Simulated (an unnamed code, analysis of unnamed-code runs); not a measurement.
# Can an added hole hop between F atoms in K2TiF6 (P-3m1)?

Aim: the energy barrier that a trapped hole meets when it moves from one F atom to another one nearby in K2TiF6 (P-3m1). The model is a cell of 54 host atoms.

Method: plane-wave PAW DFT, PBEsol+U; relaxation of all atoms of a supercell at fixed charge in a uniform background; PAW set soft_1, in the unnamed code.

Most raw output is cut from this account.

## 1. The starting structure

The cell holds 54 atoms: 12 K, 6 Ti and 36 F. Cell: a = 9.893 Å, b = 9.893 Å, c = 9.275 Å, α = 90.0°, β = 90.0°, γ = 120.0°. It derives from K2TiF6 (space group P-3m1). Nearest the centre at fractional (0.588, 0.412, 0.500): F15 at 1.30 Å, F50 at 1.30 Å, Ti36 at 1.35 Å, F48 at 2.31 Å, F17 at 2.31 Å, K33 at 2.63 Å, K2 at 2.63 Å, F54 at 2.99 Å.

Hubbard terms: F p 7.0 eV. They were chosen, not fitted, to curb self-interaction in the shells named, the trial site's among them. The two sites are F15 and F50. The cell's shortest repeat is 9.3 Å.

## 2. The cell without the carrier

The neutral cell is relaxed first, from small random displacements, so that bond lengths and moments with the carrier can be set beside those of a relaxed cell without it.

Contents of neutral.relax/input.yaml:

```yaml
crystal:
  lattice:
    - [8.56746881, 4.94643042, 0.0]
    - [-8.56746881, 4.94643042, 0.0]
    - [0.0, 0.0, 9.27479502]
  atoms:
    - { symbol: K, position: [0.0, 0.666667, 0.349795] }
    - { symbol: K, position: [0.333333, 0.333333, 0.349795] }
    - { symbol: K, position: [0.666667, 0.0, 0.349795] }
    - { symbol: K, position: [0.0, 0.333333, 0.150205] }
    - { symbol: K, position: [0.333333, 0.0, 0.150205] }
    - { symbol: K, position: [0.666667, 0.666667, 0.150205] }
    - { symbol: Ti, position: [0.0, 0.0, 0.0] }
    - { symbol: Ti, position: [0.333333, 0.666667, 0.0] }
[... 42 atom lines left out ...]
    - { symbol: F, position: [0.842859, 0.0, 0.612627] }
    - { symbol: F, position: [0.0, 0.842859, 0.612627] }
    - { symbol: F, position: [0.333333, 0.509526, 0.612627] }
    - { symbol: F, position: [0.666667, 0.176192, 0.612627] }
basis:
  ecutwfc: 420
  xc_grid: 2
hamiltonian:
  xc: pbesol
  hubbard:
    sites: [{ species: F, l: p, u_eff: 7.0 }]
    projectors: ortho-atomic
  pseudopotentials: { kind: paw, paw: { folder: soft_1 }, xc_functional: pbe }
kpoints:
  mp_grid: { grid: [1, 1, 1] }
scf:
  occupations: { method: fermi_dirac, width: 0.01 }
  max_iter: 120
  lower_state_search: "off"
output:
  forces: true
relax:
  f_tol: 0.02
  max_steps: 70
  random_displacement: { amplitude: 0.04, seed: 552 }
checkpoint:
  write: "../neutral.relax.run"
  compress: false
  write_wavefunctions: true
  write_every: 100000
```

The run is started by

```bash
$ dft run input.yaml --threads 4 --pin off --max-ram 9420MiB --backend cpu --events-out ev --progress --plain --runs-dir out
```

Run time: 26 s. Hardware: 4 threads of Arm Neoverse V1, shared host; peak memory 1 GiB; 100 s of CPU time.

The largest displacement from an ideal site is 0.079 Å.

## 3. The hole on the first site

The nearest neighbour or neighbours of the site start displaced and the site's starting moment is changed by the carrier's spin, since a carrier doesn't trap itself in the undistorted lattice.

Contents of A.relax/input.yaml:

```yaml
crystal:
  lattice:
    - [8.56746881, 4.94643042, 0.0]
    - [-8.56746881, 4.94643042, 0.0]
    - [0.0, 0.0, 9.27479502]
  atoms:
    - { symbol: K, position: [-0.000305, 0.666511, 0.340892] }
    - { symbol: K, position: [0.332839, 0.333184, 0.340956] }
    - { symbol: K, position: [0.666395, -0.000219, 0.340845] }
    - { symbol: K, position: [-0.00044, 0.333178, 0.157714] }
    - { symbol: K, position: [0.333121, -7.0e-06, 0.157916] }
    - { symbol: K, position: [0.66623, 0.666353, 0.157818] }
    - { symbol: Ti, position: [-0.000373, -0.000233, -0.000403] }
    - { symbol: Ti, position: [0.33288, 0.666541, -0.000471] }
[... 42 atom lines left out ...]
    - { symbol: F, position: [0.843561, 0.001344, 0.612026] }
    - { symbol: F, position: [-0.001724, 0.842118, 0.611888] }
    - { symbol: F, position: [0.331658, 0.50882, 0.611636] }
    - { symbol: F, position: [0.664803, 0.175341, 0.611123] }
total_charge: 1
basis:
  ecutwfc: 420
  xc_grid: 2
hamiltonian:
  xc: pbesol
  hubbard:
    sites: [{ species: F, l: p, u_eff: 7.0 }]
    projectors: ortho-atomic
  pseudopotentials: { kind: paw, paw: { folder: soft_1 }, xc_functional: pbe }
kpoints:
  mp_grid: { grid: [1, 1, 1] }
magnetization:
  spin_polarized: true
  initial_magnetization: 1
  spin_locking: { lock_magnetization: hard }
scf:
  occupations: { method: fermi_dirac, width: 0.01 }
  max_iter: 120
  lower_state_search: "off"
output:
  forces: true
relax:
  f_tol: 0.015
  max_steps: 70
  escape_saddle: false
checkpoint:
  write: "../A.relax.run"
  compress: false
  write_wavefunctions: true
  write_every: 100000
```

It took 2.4 min on 4 threads; peak memory 1.5 GiB.

The steps of the relaxation:

| step | energy less that of the first step (eV) | largest force component (eV/Å) |
| --- | --- | --- |
| 1 | 0.0000 | 4.1541 |
| 2 | -0.9203 | 1.9399 |
| 3 | -1.2093 | 0.4093 |
| 4 | -1.2714 | 0.3759 |
| 5 | -1.2871 | 0.1667 |
| 6 | -1.2922 | 0.0540 |
| 7 | -1.2930 | 0.0296 |
| 8 | -1.2930 | 0.0309 |
| 9 | -1.2933 | 0.0070 |
| 10 | -1.2933 | 0.0071 |

The atoms that moved most (Å):

| atom | dx | dy | dz | length |
| --- | --- | --- | --- | --- |
| F15 | -0.104 | 0.068 | -0.397 | 0.416 |
| K6 | -0.117 | 0.068 | -0.342 | 0.368 |
| F50 | -0.117 | 0.164 | -0.194 | 0.279 |
| F48 | -0.183 | 0.019 | -0.190 | 0.264 |
| F54 | 0.045 | -0.045 | 0.251 | 0.259 |
| K32 | 0.015 | -0.189 | 0.062 | 0.200 |
| K31 | 0.166 | 0.080 | 0.061 | 0.194 |
| K3 | 0.135 | -0.078 | -0.075 | 0.173 |

The moves above count from the input, in which the site's nearest neighbours were already displaced; the distances below compare with the cell without the carrier.

Distances from F15 without and with the hole:

| atom | without (Å) | with (Å) |
| --- | --- | --- |
| Ti36 | 1.87 | 2.50 |
| F50 | 2.60 | 2.71 |
| F48 | 2.60 | 2.72 |
| F21 | 2.99 | 2.61 |
| F23 | 2.99 | 2.61 |

The largest changes of the moments are 0.94 μB on F15, 0.01 μB on F21 and 0.01 μB on F23. The largest part sits on the chosen site.

## 4. The hole on the second site

The same start is made on the second site, to get the end of the hop.

Contents of B.relax/input.yaml:

```yaml
crystal:
  lattice:
    - [8.56746881, 4.94643042, 0.0]
    - [-8.56746881, 4.94643042, 0.0]
    - [0.0, 0.0, 9.27479502]
  atoms:
    - { symbol: K, position: [-0.000305, 0.666511, 0.340892] }
    - { symbol: K, position: [0.332839, 0.333184, 0.340956] }
[... 12 atom lines left out ...]
    - { symbol: F, position: [0.667748, 0.490875, 0.386688] }
[... 1 atom line left out ...]
    - { symbol: F, position: [0.508532, 0.177042, 0.386581] }
[... 15 atom lines left out ...]
    - { symbol: K, position: [0.66633, 0.666448, 0.657881] }
[... 2 atom lines left out ...]
    - { symbol: Ti, position: [0.6873, 0.333138, 0.483957] }
[... 11 atom lines left out ...]
    - { symbol: F, position: [0.824098, 0.489292, 0.611237] }
[... 1 atom line left out ...]
    - { symbol: F, position: [0.510166, 0.334634, 0.61139], spin: 1.0 }
[... 3 atom lines left out ...]
    - { symbol: F, position: [0.664803, 0.175341, 0.611123] }
total_charge: 1
basis:
  ecutwfc: 420
  xc_grid: 2
hamiltonian:
  xc: pbesol
  hubbard:
    sites: [{ species: F, l: p, u_eff: 7.0 }]
    projectors: ortho-atomic
  pseudopotentials: { kind: paw, paw: { folder: soft_1 }, xc_functional: pbe }
kpoints:
  mp_grid: { grid: [1, 1, 1] }
magnetization:
  spin_polarized: true
  initial_magnetization: 1
  spin_locking: { lock_magnetization: hard }
scf:
  occupations: { method: fermi_dirac, width: 0.01 }
  max_iter: 120
  lower_state_search: "off"
output:
  forces: true
relax:
  f_tol: 0.015
  max_steps: 70
  escape_saddle: false
checkpoint:
  write: "../B.relax.run"
  compress: false
  write_wavefunctions: true
  write_every: 100000
```

Run time: 2.4 min. Hardware: 4 threads; peak memory 1.5 GiB; 9.3 min of CPU time.

Distances from F50 without and with the hole:

| atom | without (Å) | with (Å) |
| --- | --- | --- |
| Ti36 | 1.87 | 2.50 |
| F15 | 2.60 | 2.72 |
| F17 | 2.60 | 2.71 |
| F42 | 2.99 | 2.61 |
| F44 | 2.99 | 2.61 |

The largest changes of the moments are 0.94 μB on F50, 0.01 μB on F42 and 0.01 μB on F44. The largest part sits on the chosen site.

## 5. Points on the line between the two structures

All atoms move on the straight line between the two relaxed structures, 7.13 amu^1/2 Å long in mass-weighted terms. Each point starts from the state of the point before, once from either end, so that both localised states can be followed; the midpoint is also started with the carrier shared.

Contents of A.x0500/input.yaml:

```yaml
crystal:
  lattice:
    - [8.56746881, 4.94643042, 0.0]
    - [-8.56746881, 4.94643042, 0.0]
    - [0.0, 0.0, 9.27479502]
  atoms:
    - { symbol: K, position: [0.017669, 0.680086, 0.337661] }
    - { symbol: K, position: [0.319179, 0.329842, 0.335632] }
[... 12 atom lines left out ...]
    - { symbol: F, position: [0.657382, 0.492802, 0.376174], spin: 1.0 }
[... 1 atom line left out ...]
    - { symbol: F, position: [0.504908, 0.182904, 0.401688] }
[... 15 atom lines left out ...]
    - { symbol: K, position: [0.669863, 0.680568, 0.663629] }
[... 2 atom lines left out ...]
    - { symbol: Ti, position: [0.676333, 0.321774, 0.499599] }
[... 11 atom lines left out ...]
    - { symbol: F, position: [0.818759, 0.491441, 0.597395] }
[... 1 atom line left out ...]
    - { symbol: F, position: [0.508706, 0.346486, 0.622897] }
[... 3 atom lines left out ...]
    - { symbol: F, position: [0.665664, 0.174884, 0.621332] }
total_charge: 1
basis:
  ecutwfc: 420
  xc_grid: 2
hamiltonian:
  xc: pbesol
  hubbard:
    sites: [{ species: F, l: p, u_eff: 7.0 }]
    projectors: ortho-atomic
  pseudopotentials: { kind: paw, paw: { folder: soft_1 }, xc_functional: pbe }
kpoints:
  mp_grid: { grid: [1, 1, 1] }
magnetization:
  spin_polarized: true
  initial_magnetization: 1
  spin_locking: { lock_magnetization: hard }
scf:
  occupations: { method: fermi_dirac, width: 0.01 }
  max_iter: 120
  lower_state_search: "off"
output:
  forces: true
  eigenvalues: true
  eigenstates: { localisation: true }
  write_density: true
  write_potential: true
  volumetric_format: npy
checkpoint:
  read: "../A.x0375.run"
  write: "../A.x0500.run"
  compress: false
  write_wavefunctions: true
  write_every: 100000
```

Elapsed: 53 s, on 4 threads; peak memory 1.5 GiB; 3.4 min of CPU time.

States next to the filling edge at the first k-point, on the run's own zero (eigenstates.tsv). The participation number counts the atoms that a state is spread over, of 54; bands count from 0.

| spin | band | energy (eV) | occupation | participation | largest share on | share |
| --- | --- | --- | --- | --- | --- | --- |
| down | 209 | -1.086 | 1.00 | 16.4 | F37 | 0.13 |
| down | 210 | -1.070 | 1.00 | 20.0 | F44 | 0.12 |
| down | 211 | -1.062 | 1.00 | 16.8 | F49 | 0.10 |
| down | 212 | -1.041 | 1.00 | 14.2 | F46 | 0.16 |
| down | 213 | -1.030 | 1.00 | 9.2 | F46 | 0.20 |
| down | 214 | -0.426 | 1.00 | 2.2 | F50 | 0.64 |
| down | 215 | 0.582 | 0.00 | 1.8 | F15 | 0.71 |
| down | 216 | 3.666 | 0.00 | 1.6 | Ti36 | 0.79 |
| down | 217 | 3.805 | 0.00 | 1.5 | Ti36 | 0.80 |
| down | 218 | 3.909 | 0.00 | 1.5 | Ti36 | 0.80 |
| down | 219 | 4.646 | 0.00 | 6.3 | Ti8 | 0.26 |
| up | 210 | -1.106 | 1.00 | 20.1 | F22 | 0.09 |
| up | 211 | -1.087 | 1.00 | 17.0 | F37 | 0.14 |
| up | 212 | -1.079 | 1.00 | 17.3 | F42 | 0.13 |
| up | 213 | -1.063 | 1.00 | 15.6 | F49 | 0.11 |
| up | 214 | -1.047 | 1.00 | 12.8 | F46 | 0.18 |
| up | 215 | -1.031 | 1.00 | 9.2 | F46 | 0.20 |
| up | 216 | 3.592 | 0.00 | 1.5 | Ti36 | 0.82 |
| up | 217 | 3.823 | 0.00 | 1.5 | Ti36 | 0.80 |
| up | 218 | 3.929 | 0.00 | 1.5 | Ti36 | 0.80 |
| up | 219 | 4.646 | 0.00 | 6.3 | Ti8 | 0.26 |
| up | 220 | 4.666 | 0.00 | 3.3 | Ti9 | 0.50 |

Under PBEsol+U (7 eV) at the zone centre alone, the highest filled state is spin down, spread over 2 of 54 atoms, and the lowest empty one, 1.01 eV above it, is spin down, spread over 2 of 54 atoms.

The largest moments in the atoms' spheres: F15 0.71, F50 0.25, Ti36 -0.02, F21 0.01, F44 0.01, F23 0.00 μB.

Spin density in the ab plane at fractional z = 0.500, through the centre, with atoms of Ti within 0.45 Å of it.

Ten even steps from '0' (-3.26 × 1e-2 e/Å³) to '9' (1.61 × 1e-2 e/Å³), each cell a mean:
```
6666666666666666666666666666
6666666666666666666666666666
6666666666666666666666666666
6666666666666666666666666666
6666666666666666666666666666
6666666666666666666666666666
6666666666666666666666666666
6666666666666666666666666666
6666666666666666666666666666
6666666666666666667776666666
6666666666666666678876666666
6666666666666666789866666666
6666666666666666677666666666
6666666666666665544566666666
6666666666666665422456666666
6666666666666765422235666666
6666666666666665552015666666
6666666666666666654246666666
6666666666666666666666666666
6666666666666666666666666666
6666666666666666666666666666
6666666666666666666666666666
6666666666666666666666666666
6666666666666666666666666666
```
Columns run along a (9.9 Å), rows up along b (9.9 Å). Atoms in or near the plane, at fractional coordinates: Ti at (0.00, 0.00), Ti at (0.34, 0.66), Ti at (0.68, 0.32).

Valence density in the ab plane at fractional z = 0.500, through the centre, with atoms of Ti within 0.45 Å of it. It is the smooth field of the valence electrons, not physical close to the nuclei.

Ten steps, logarithmic in the rise over the least value, from '_' (0 e/Å³) to '@' (11 e/Å³), each cell a mean:
```
@@##--::::..________________________________..::::==##@@
**--::....__________________________________....::==**##
::::..____________..............____________..::::::----
::....__________..::::....::::..____________..::::::::::
....__________..::::::::::::::..__________....::........
____________....::--====--::....____________....______..
________....::::++##%%##==::....________________________
______....::::++%%@@@@##--::::..________________________
______..::::--**@@@@%%++::::....________________________
______....::--++##**==::....____________________________
______....::::------::....__________________..::::..____
______..::::::::::::::..____________........::--::..____
______................____________......::::----::..____
______....______....__________......::--==----::..______
____________________________......::++####++--....______
__________________________......::**%%@@%%**::::..______
__________________________....::==##@@@@##==::..________
__________________________..::::==##%%##==::..__________
..............__________..::------====--....____________
::......::::..__________..::--::::::::....____________..
::::::::::::..__________..::::..........____________..::
======--::....__________......____________________..::::
%%%%**--::....________________________________....::--**
@@@@**::::::..______________________________..::::--**@@
```
Columns run along a (9.9 Å), rows up along b (9.9 Å). Atoms in or near the plane, at fractional coordinates: Ti at (0.00, 0.00), Ti at (0.34, 0.66), Ti at (0.68, 0.32).

Electrostatic potential energy in the ab plane at fractional z = 0.500, through the centre, with atoms of Ti within 0.45 Å of it. With pseudopotentials it is smooth inside the atoms' cores, unlike the true potential.

Ten even steps from '_' (-40 eV) to '@' (10 eV), each cell a mean:
```
__..++%%@@@@@@@@@@@@@@@@@@@@@@@@@@@@@@@@@@@@@@@@%%==____
::**%%@@@@@@@@@@@@@@@@@@@@@@@@@@@@@@@@@@@@@@@@@@%%==....
##%%@@@@@@@@@@@@@@@@@@@@@@@@@@@@@@@@@@@@@@@@@@@@%%##****
@@@@@@@@@@@@@@@@@@@@@@@@@@@@@@@@@@@@@@@@@@@@@@@@@@%%%%@@
@@@@@@@@@@@@@@@@@@@@%%%%%%%%@@@@@@@@@@@@@@@@@@@@@@@@@@@@
@@@@@@@@@@@@@@@@%%**====**%%@@@@@@@@@@@@@@@@@@@@@@@@@@@@
@@@@@@@@@@@@@@##==..__..==%%@@@@@@@@@@@@@@@@@@@@@@@@@@@@
@@@@@@@@@@@@%%==______..++%%@@@@@@@@@@@@@@@@@@@@@@@@@@@@
@@@@@@@@@@%%**..______--##@@@@@@@@@@@@@@@@@@@@@@@@@@@@@@
@@@@@@@@@@%%**::....==##@@@@@@@@@@@@@@@@@@@@@@@@@@@@@@@@
@@@@@@@@@@%%##**++##%%@@@@@@@@@@@@@@@@@@@@@@@@@@@@@@@@@@
@@@@@@@@@@@@@@%%%%@@@@@@@@@@@@@@@@@@@@@@@@@@@@@@@@@@@@@@
@@@@@@@@@@@@@@@@@@@@@@@@@@@@@@@@@@@@%%%%%%%%%%@@@@@@@@@@
@@@@@@@@@@@@@@@@@@@@@@@@@@@@@@@@@@%%##++==++##%%@@@@@@@@
@@@@@@@@@@@@@@@@@@@@@@@@@@@@@@@@%%**--____::**%%@@@@@@@@
@@@@@@@@@@@@@@@@@@@@@@@@@@@@@@%%**::______::**%%@@@@@@@@
@@@@@@@@@@@@@@@@@@@@@@@@@@@@@@%%==________==%%@@@@@@@@@@
@@@@@@@@@@@@@@@@@@@@@@@@@@@@@@##==..__..==%%@@@@@@@@@@@@
@@@@@@@@@@@@@@@@@@@@@@@@@@@@@@%%**====**%%@@@@@@@@@@@@@@
@@@@@@@@@@@@@@@@@@@@@@@@@@@@@@%%%%%%%%@@@@@@@@@@@@@@@@@@
%%%%%%%%@@@@@@@@@@@@@@@@@@@@@@@@@@@@@@@@@@@@@@@@@@@@@@@@
++--==##%%@@@@@@@@@@@@@@@@@@@@@@@@@@@@@@@@@@@@@@@@@@@@##
____::**%%@@@@@@@@@@@@@@@@@@@@@@@@@@@@@@@@@@@@@@@@%%**::
____::##@@@@@@@@@@@@@@@@@@@@@@@@@@@@@@@@@@@@@@@@@@**::__
```
Columns run along a (9.9 Å; values clipped at the 3rd and 97th percentile), rows up along b (9.9 Å). Atoms in or near the plane, at fractional coordinates: Ti at (0.00, 0.00), Ti at (0.34, 0.66), Ti at (0.68, 0.32).

Free energies from the first end:

| started from | fraction | energy (eV) | moment change on F15 (μB) | on F50 (μB) |
| --- | --- | --- | --- | --- |
| first site | 0 | 0.000 | 0.94 | 0.00 |
| first site | 0.125 | 0.070 | 0.94 | 0.01 |
| first site | 0.25 | 0.276 | 0.92 | 0.01 |
| first site | 0.375 | 0.603 | 0.90 | 0.03 |
| first site | 0.5 | 1.001 | 0.71 | 0.25 |
| first site | 0.625 | 0.605 | 0.03 | 0.90 |
| second site | 0.875 | 0.071 | 0.00 | 0.94 |
| second site | 0.75 | 0.277 | 0.01 | 0.92 |
| second site | 0.625 | 0.605 | 0.03 | 0.90 |
| second site | 0.5 | 1.003 | 0.28 | 0.69 |
| second site | 0.375 | 0.603 | 0.90 | 0.03 |
| shared | 0.5 | 1.001 | 0.71 | 0.25 |
| second site | 1 | 0.000 | 0.00 | 0.94 |

## 6. What came out

```json
{
 "barrier forward": "1.00 eV",
 "barrier backward": "1.00 eV",
 "distance of the two sites without the carrier": "2.60 Å",
 "carrier at the midpoint": "unevenly shared"
}
```

**Reading.** On this line the hole must cross 1.00 eV to hop 2.60 Å; both ends have the same energy within 0.005 eV. At the midpoint the carrier is unevenly shared between the two sites. With an assumed attempt frequency of 1e13 per second the rate at 300 K would be 2e-04 per second for this barrier, if every crossing succeeded. A straight line need not be the lowest path, so the true barrier at this U can be lower, or higher if the ends can still break their symmetry. No run compares the localised hole with one spread in the band, so its binding is unknown and the barrier may exceed it. Holes in halides commonly bind two halogen atoms into a pair. A U on single atoms favours the one-atom state followed here, and no pair was tried, so these numbers may not belong to the actual polaron. The program's search for lower electronic states was switched off in all runs, so that each state is followed; none is shown to be the lowest at its structure. No image-charge correction is applied; it nearly cancels along the line while the charge stays localised. Limits: sampling at the zone centre alone can move energies of charged and open-shell states by tenths of an eV or more in cells of this size; gap and trapping depend on the U chosen (F p 7.0 eV).

[Logs are printed without paths, hosts, clocks, repeated set-up lines and the standing remarks that a program may print on its own settings, such as how far it seeks lower states.]

[Hosts, paths, dates, database ids (printed as entryN), source tags and the programs' standing remarks are cut or masked in the printed files.]
